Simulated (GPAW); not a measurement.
**Optical response of AlP**

Wanted: where AlP starts to absorb, how strongly, and its refractive index. The cell comes from an older database entry, whose edges can differ from later determinations, mostly by under a per cent.

Program: GPAW 26.7.0. Level of theory: DFT, PBE, plane-wave PAW (GPAW data sets), scalar-relativistic, RPA, optical limit. Results are calculated unless marked as measured.

The database entry behind the starting cell differs from later determinations by our own check (0.1 to 0.3 % short, probably kX units), so it need not match the best structure at ambient conditions.

## Step 1: Starting point

It takes space group F-43m (No. 216, cubic). Conventional cell: a = 5.451 Å, b = 5.451 Å, c = 5.451 Å, α = 90.00°, β = 90.00°, γ = 90.00°. P has 4 Al at 2.36 Å nearest. Nearest to Al lie 4 P at 2.36 Å. Farther neighbours are not listed.

## Step 2: Ground state

First the ground state: is it a metal or has it a gap?

This step: DFT, PBE, plane-wave PAW (GPAW data sets), scalar-relativistic, ground state (GPAW 26.7.0).

gs.py

```python
from ase import Atoms
from ase.dft.bandgap import bandgap
from gpaw import GPAW, PW, FermiDirac

atoms = Atoms(['P', 'Al'],
              cell=[[0.000000000000, 2.725500000000, 2.725500000000],
                    [2.725500000000, 0.000000000000, 2.725500000000],
                    [2.725500000000, 2.725500000000, 0.000000000000]],
              scaled_positions=[[0.750000000000, 0.750000000000, 0.750000000000],
                                [0.000000000000, 0.000000000000, 0.000000000000]],
              pbc=[True, True, True])
atoms.calc = GPAW(mode=PW(500), xc='PBE', kpts={'size': (8, 8, 8), 'gamma': True},
                  occupations=FermiDirac(0.05), maxiter=150, txt='gs.txt')
print('energy (eV)', atoms.get_potential_energy())
print('Fermi level (eV)', atoms.calc.get_fermi_level())
print('valence electrons', atoms.calc.get_number_of_electrons())
print('gap (eV)', bandgap(atoms.calc, output=None)[0])
print('direct gap (eV)', bandgap(atoms.calc, direct=True, output=None)[0])
atoms.calc.write('gs.gpw')
```

Launch:

```console
> OMP_NUM_THREADS=1 python gs.py
```

Numbers of over 12 decimals in the logs are rounded to 6 here.

Log:

```text
__  _  _
 | _ |_)|_||  |
 |__||  | ||/\| - 26.7.0

Versions:
  Python: 3.12.14
  ASE:    3.29.0
  Numpy:  2.5.5
  Scipy:  1.18.1
  Libxc:  7.0.0

Input parameters:
  mode=PW(ecut=500.0),
  kpts=MonkhorstPack(size=(8, 8, 8), gamma=True),
  maxiter=150,
  occupations=Occupations(name='fermi-dirac', width=0.05, fixmagmom=False),
  xc=XC(name='PBE')

Diagonalizing LCAO Hamiltonian
Converting LCAO to pw mode

                    P

       Al

Atoms  # Å, Bohr magnetons
|   | symbol |        x |        y |        z |    initial magnetic moments |
| 0 |      P | 4.088250 | 4.088250 | 4.088250 | ( 0.0000,  0.0000,  0.0000) |
| 1 |     Al | 0.000000 | 0.000000 | 0.000000 | ( 0.0000,  0.0000,  0.0000) |

Unit cell  # Å
| periodic |        x |        y |        z |  lengths |    angles |
|      yes | 0.000000 | 2.725500 | 2.725500 | 3.854439 | 60.000000 |
|      yes | 2.725500 | 0.000000 | 2.725500 | 3.854439 | 60.000000 |
|      yes | 2.725500 | 2.725500 | 0.000000 | 3.854439 | 60.000000 |

Number of symmetries: 24
Symmetry operations  # r_c * U_cc + t_c -> r_c
|    | kind |            matrix            |
|  0 |  E   |  1, 0, 0,  0, 1, 0,  0, 0, 1 |
|  1 |  σ   |  1, 0, 0,  0, 0, 1,  0, 1, 0 |
|  2 |  σ   |  1, 0,-1,  0, 1,-1,  0, 0,-1 |
|  3 |  C3  |  1, 0,-1,  0, 0,-1,  0, 1,-1 |
|  4 |  C3  |  1,-1, 0,  0,-1, 1,  0,-1, 0 |
|  5 |  σ   |  1,-1, 0,  0,-1, 0,  0,-1, 1 |
|  6 |  σ   |  0, 1, 0,  1, 0, 0,  0, 0, 1 |
|  7 |  C3  |  0, 1, 0,  0, 0, 1,  1, 0, 0 |
|  8 |  C2  |  0, 1,-1,  1, 0,-1,  0, 0,-1 |
|  9 |  S4  |  0, 1,-1,  0, 0,-1,  1, 0,-1 |
| 10 |  C3  |  0, 0, 1,  1, 0, 0,  0, 1, 0 |
| 11 |  σ   |  0, 0, 1,  0, 1, 0,  1, 0, 0 |
| 12 |  S4  |  0, 0,-1,  1, 0,-1,  0, 1,-1 |
| 13 |  C3  |  0, 0,-1,  0, 1,-1,  1, 0,-1 |
| 14 |  S4  |  0,-1, 1,  1,-1, 0,  0,-1, 0 |
| 15 |  C2  |  0,-1, 1,  0,-1, 0,  1,-1, 0 |
| 16 |  C3  |  0,-1, 0,  1,-1, 0,  0,-1, 1 |
| 17 |  S4  |  0,-1, 0,  0,-1, 1,  1,-1, 0 |
| 18 |  S4  | -1, 1, 0, -1, 0, 1, -1, 0, 0 |
| 19 |  C3  | -1, 1, 0, -1, 0, 0, -1, 0, 1 |
| 20 |  C3  | -1, 0, 1, -1, 1, 0, -1, 0, 0 |
| 21 |  S4  | -1, 0, 1, -1, 0, 0, -1, 1, 0 |
| 22 |  σ   | -1, 0, 0, -1, 1, 0, -1, 0, 1 |
| 23 |  C2  | -1, 0, 0, -1, 0, 1, -1, 1, 0 |

BZ-sampling:
  Number of BZ points: 512
  Number of IBZ points: 29

  Monkhorst-Pack size: [8, 8, 8]
  Monkhorst-Pack shift: [0.0625, 0.0625, 0.0625]

K-points  # in reciprocal-cell coordinates
|     |                                coordinates |     weight |
|   0 | (  0.00000000,   0.00000000,   0.00000000) | 0.00195312 |
|   1 | (  0.12500000,   0.12500000,   0.00000000) | 0.01171875 |
|   2 | (  0.12500000,   0.12500000,   0.12500000) | 0.01562500 |
|   3 | (  0.25000000,   0.12500000,   0.12500000) | 0.02343750 |
|   4 | (  0.25000000,   0.25000000,   0.00000000) | 0.01171875 |
|   5 | (  0.25000000,   0.25000000,   0.12500000) | 0.04687500 |
|   6 | (  0.25000000,   0.25000000,   0.25000000) | 0.01562500 |
|   7 | (  0.37500000,   0.25000000,  -0.37500000) | 0.04687500 |
|   8 | (  0.37500000,   0.25000000,   0.12500000) | 0.04687500 |
|   9 | (  0.37500000,   0.25000000,   0.25000000) | 0.04687500 |
| ... |                                            |            |
|  28 | (  0.50000000,   0.50000000,   0.50000000) | 0.00781250 |

Plane wave coefficients: 1056
Cutoff: 500.0 eV

Spin-components: 1 (collinear spins)
Bands:           8
Projectors:      10
Spin-degeneracy: 2
Datatype:        complex128

Parallelization:
  kpt:    1
  domain: 1
  band:   1

Density:
  Valence electrons: 8.0
  Components: 1
  Grid points: [20 20 20]
  Charge: 0.0  # |e|

Potential:
  Grid points: [20 20 20]

species:
  P:
    name:    Phosphorus
    id:
    Z:       15.0
    valence: 5
    core:    10
    charge:  0.0  # [|e|]
    compensation charges:
      type: gauss
      rc: 0.30  # [Å]
      lmax: 2
    cutoffs:
      filter: 1.69  # [Å]
      core: 1.81  # [Å]
    projectors
    | kind |    occ | energy [eV] | rcut [Å] |
    |   3s |  2.000 |     -13.968 |    0.953 |
    |   3p |  3.000 |      -5.506 |    0.953 |
    |    s |        |      13.244 |    0.953 |
    |    p |        |      21.705 |    0.953 |
    |    d |        |       0.000 |    0.953 |

    Using partial waves for P as LCAO basis

  Al:
    name:    Aluminium
    id:
    Z:       13.0
    valence: 3
    core:    10
    charge:  0.0  # [|e|]
    compensation charges:
      type: gauss
      rc: 0.34  # [Å]
      lmax: 2
    cutoffs:
      filter: 1.91  # [Å]
      core: 2.36  # [Å]
    projectors
    | kind |    occ | energy [eV] | rcut [Å] |
    |   3s |  2.000 |      -7.753 |    1.085 |
    |   3p |  1.000 |      -2.712 |    1.085 |
    |    s |        |      19.459 |    1.085 |
    |    p |        |      24.499 |    1.085 |
    |    d |        |       0.000 |    1.085 |

    Using partial waves for Al as LCAO basis

Reference energy: -15906.336924  # eV

eigensolver:
  PPCG
  Converge bands: occupied
  niter=2

density mixing:
  MSR1-Mixer
  Pratt-step length: 0.05
  Maximum mixing coefficient: 0.75
  Old densities: 10
  SVD Regularization: 0.005
  Good broyden scale: 1.0
  Trust region scale: 1.0
  Backstep threshold: 4.0
  History deletion threshold: 6.0
  Fourier metric: weight=20.0, sigma=0.015

occupation numbers:
  Fermi-Dirac:
    width: 0.0500  # eV

poisson solver:
  ecut: 4000.0  # eV

xc functional:
  name: PBE with 2 nearest neighbor stencil

convergence criteria:
- Maximum [total energy] change in last 3 cyles: 0.0005 eV / valence electron
- Maximum integral of absolute [dens]ity change: 0.0001 electrons / valence electron
- Maximum integral of absolute [eigenst]ate change: 4e-08 eV^2 / valence electron
maximum number of iterations: 150

SCF iterations
|iter     |      energy | eigst |  dens |
|iter:   1||  -10.566078 | -0.22 |       |
|iter:   2||  -10.520475 | -2.24 | -0.78 |
|iter:   3||  -10.323073 | -1.63 | -0.81 |
|iter:   4||  -10.324672 | -3.02 | -1.48 |
|iter:   5||  -10.325014c| -4.23 | -2.04 |
|iter:   6||  -10.325059c| -5.63 | -2.76 |
|iter:   7||  -10.325061c| -7.10 | -3.65 |
|iter:   8||  -10.325061c| -8.32c| -4.21c|

Converged in 8 steps
SCF loop duration: 3.147 s (0.393 s/step)
Energy contributions relative to reference atoms: (reference = -15906.336924)

Energy contributions:
  Kinetic:          15.289230
  Coulomb:         -13.374044
  Zero:             -0.021387
  External:          0.000000
  Xc:              -12.218860
  Entropy:          -0.000000
  Spinorbit:         0.000000
  ----------------------------
  Free energy:     -10.325061
  Extrapolated:    -10.325061

dipole moment: (-6.401573, -6.401573, -6.401573)  # |e|*Ang

Fermi level: 5.090
Eigenvalues  # (at kpt = [0.000, 0.000, 0.000])
| band index |      eig [eV] | occ [0-2] |
|          0 |        -7.239 |     2.000 |
|          1 |         4.297 |     2.000 |
|          2 |         4.297 |     2.000 |
|          3 |         4.297 |     2.000 |
|          4 |         7.640 |     0.000 |
|          5 |         8.862 |     0.000 |
|          6 |         8.862 |     0.000 |
|          7 |         8.862 |     0.000 |

Gap: 1.567 eV
Transition (v -> c):
  (s=0, k=0, n=3, [0.00, 0.00, 0.00]) -> (s=0, k=24, n=4, [0.50, 0.50, 0.00])
Direct/indirect transitions are different
Direct gap: 3.343 eV
Transition at: (s=0, k=0, n=3, [0.00, 0.00, 0.00])

--- standard output ---
energy (eV) -10.325061
Fermi level (eV) 5.090436
valence electrons 8.0
gap (eV) 1.567235
direct gap (eV) 3.343473
```

Elapsed: 4.5 s, on 1 thread of Arm Neoverse V1, shared host; peak memory 0.13 GiB.

This step gave:

* energy: -10.33 eV
* Fermi energy: 5.090 eV
* gap on the k-mesh: 1.567 eV
* direct gap on the mesh: 3.343 eV
* electrons: 8

There is a gap, 1.57 eV on this mesh (points off the mesh can give less), so no carriers' term is needed.

## Step 3: Bands for the response

The response needs many more empty bands than the density does.

This step: DFT, PBE, plane-wave PAW (GPAW data sets), scalar-relativistic, bands at fixed density (GPAW 26.7.0).

nscf.py

```python
from ase.dft.bandgap import bandgap
from gpaw import GPAW, FermiDirac

calc = GPAW('gs.gpw').fixed_density(kpts={'size': (15, 15, 15), 'gamma': True}, nbands=46, convergence={'bands': 40},
                                    occupations=FermiDirac(0.001), txt='nscf.txt')
print('gap (eV)', bandgap(calc, output=None)[0])
print('direct gap (eV)', bandgap(calc, direct=True, output=None)[0])
print('top band over the Fermi level (eV)', min(calc.get_eigenvalues(kpt=k)[39] for k in range(len(calc.get_ibz_k_points()))) - calc.get_fermi_level())
calc.write('full.gpw', mode='all')
```

Launch:

```console
> OMP_NUM_THREADS=1 python nscf.py
```

Log:

```text
Diagonalizing LCAO Hamiltonian
Converting LCAO to pw mode
convergence criteria:
- Maximum integral of absolute [eigenst]ate change: 4e-08 eV^2 / valence electron
maximum number of iterations: 150

SCF iterations
|iter     |      energy | eigst |  dens |
|iter:   1||             | +4.11 |       |
|iter:   2||             | +2.80 |       |
|iter:   3||             | +1.79 |       |
|iter:   4||             | +0.67 |       |
|iter:   5||             | -0.37 |       |
|iter:   6||             | -1.32 |       |
|iter:   7||             | -2.22 |       |
|iter:   8||             | -3.08 |       |
|iter:   9||             | -3.92 |       |
|iter:  10||             | -4.70 |       |
|iter:  11||             | -5.41 |       |
|iter:  12||             | -5.95 |       |
|iter:  13||             | -6.46 |       |
|iter:  14||             | -6.91 |       |
|iter:  15||             | -7.35 |       |
|iter:  16||             | -7.77c|       |
SCF steps: 16
  __  _  _
 | _ |_)|_||  |
 |__||  | ||/\| - 26.7.0

Versions:
  Python: 3.12.14
  ASE:    3.29.0
  Numpy:  2.5.5
  Scipy:  1.18.1
  Libxc:  7.0.0

Input parameters:
  mode=PW(ecut=500.0),
  convergence={'bands': 40},
  gpts=array([20, 20, 20]),
  kpts=MonkhorstPack(size=(15, 15, 15), gamma=True),
  maxiter=150,
  nbands=46,
  occupations=Occupations(name='fermi-dirac', width=0.001, fixmagmom=False),
  parallel={},
  xc=XC(name='PBE')

--- standard output ---
gap (eV) 1.595898
direct gap (eV) 3.343473
top band over the Fermi level (eV) 42.212832
```

The job ended after 1.9 min (1 thread; peak memory 0.25 GiB).

Numbers from this step:

```
gap on the k-mesh : 1.596 eV
```

## Step 4: Dielectric function, RPA

Transitions between filled and empty bands, summed over the zone, give the optical response, so mesh, band count and broadening shape it.

The induced potential is part of this response.

This step: DFT, PBE, plane-wave PAW (GPAW data sets), scalar-relativistic, RPA, optical limit (GPAW 26.7.0).

df.py

```python
from gpaw.response.df import DielectricFunction

df = DielectricFunction('full.gpw', frequencies={'type': 'nonlinear', 'domega0': 0.03, 'omega2': 8},
                        ecut=60,
                        eta=0.2,
                        nbands=40,
                        txt='df.txt')
for direction in ['x']:
    df.get_dielectric_function(xc='RPA', direction=direction, filename=f'df_{direction}.csv')
```

Launch:

```console
> OMP_NUM_THREADS=1 python df.py
```

Log:

```text
Using integrator: PointIntegrator
NonLinearFrequencyDescriptor(from 0.000 to 59.487 eV, 487 points)
Nonperiodic BCs:  [False False False]
Using integrator: PointIntegrator
NonLinearFrequencyDescriptor(from 0.000 to 59.487 eV, 487 points)
Nonperiodic BCs:  [False False False]

Calculating chi0 body with:
    Ground state adapter containing:
    Number of spins: 1
    Number of kpoints: 3375
    Number of irreducible kpoints: 120
    Number of completely occupied states: 4
    Number of partially occupied states: 4

    Linear response parametrization:
    q_c: [0.0, 0.0, 0.0]
    Number of frequency points: 487
    Planewave cutoff: 60.0
    Number of bands: 40
    Number of planewaves: 51
    Broadening (eta): 0.2

Integrating chi0 body.

Symmetries of q_c:
    Direct symmetries (Uq -> q): 24
    Indirect symmetries (TUq -> q): 24
In total 48 allowed symmetries.

120 groups of equivalent kpoints. 96.444444% reduction.

Integral kind: spectral function

Calculating chi0 optical extensions with:
    Ground state adapter containing:
    Number of spins: 1
    Number of kpoints: 3375
    Number of irreducible kpoints: 120
    Number of completely occupied states: 4
    Number of partially occupied states: 4

    Linear response parametrization:
    Number of frequency points: 487
    Planewave cutoff: 60.0
    Number of bands: 40
    Number of planewaves: 51
    Broadening (eta): 0.2
Integrating chi0 head and wings.

Symmetries of q_c:
    Direct symmetries (Uq -> q): 24
    Indirect symmetries (TUq -> q): 24
In total 48 allowed symmetries.

120 groups of equivalent kpoints. 96.444444% reduction.

Integral kind: spectral function wings
```

The job ended after 8.7 s (1 thread; peak memory 0.26 GiB).

Read-outs, printed or worked out from the files:

```
electronic dielectric constant ε∞, mean over x, y and z (by symmetry where fewer were run) : 7.505
main peak of Im epsilon, first axis                                                        : 4.531 eV
centre of weight of the strongest loss peak in the window                                  : 16.70 eV
```

[end of part 1 of 2]

[Machine, clock and banner lines and Python warnings are left out of the logs.]

[Logs are printed without paths, hosts, clocks, repeated set-up lines and the standing remarks that a program may print on its own settings, such as how far it seeks lower states.]

[Hosts, paths, dates, database ids (printed as entryN), source tags and the programs' standing remarks are cut or masked in the printed files.]
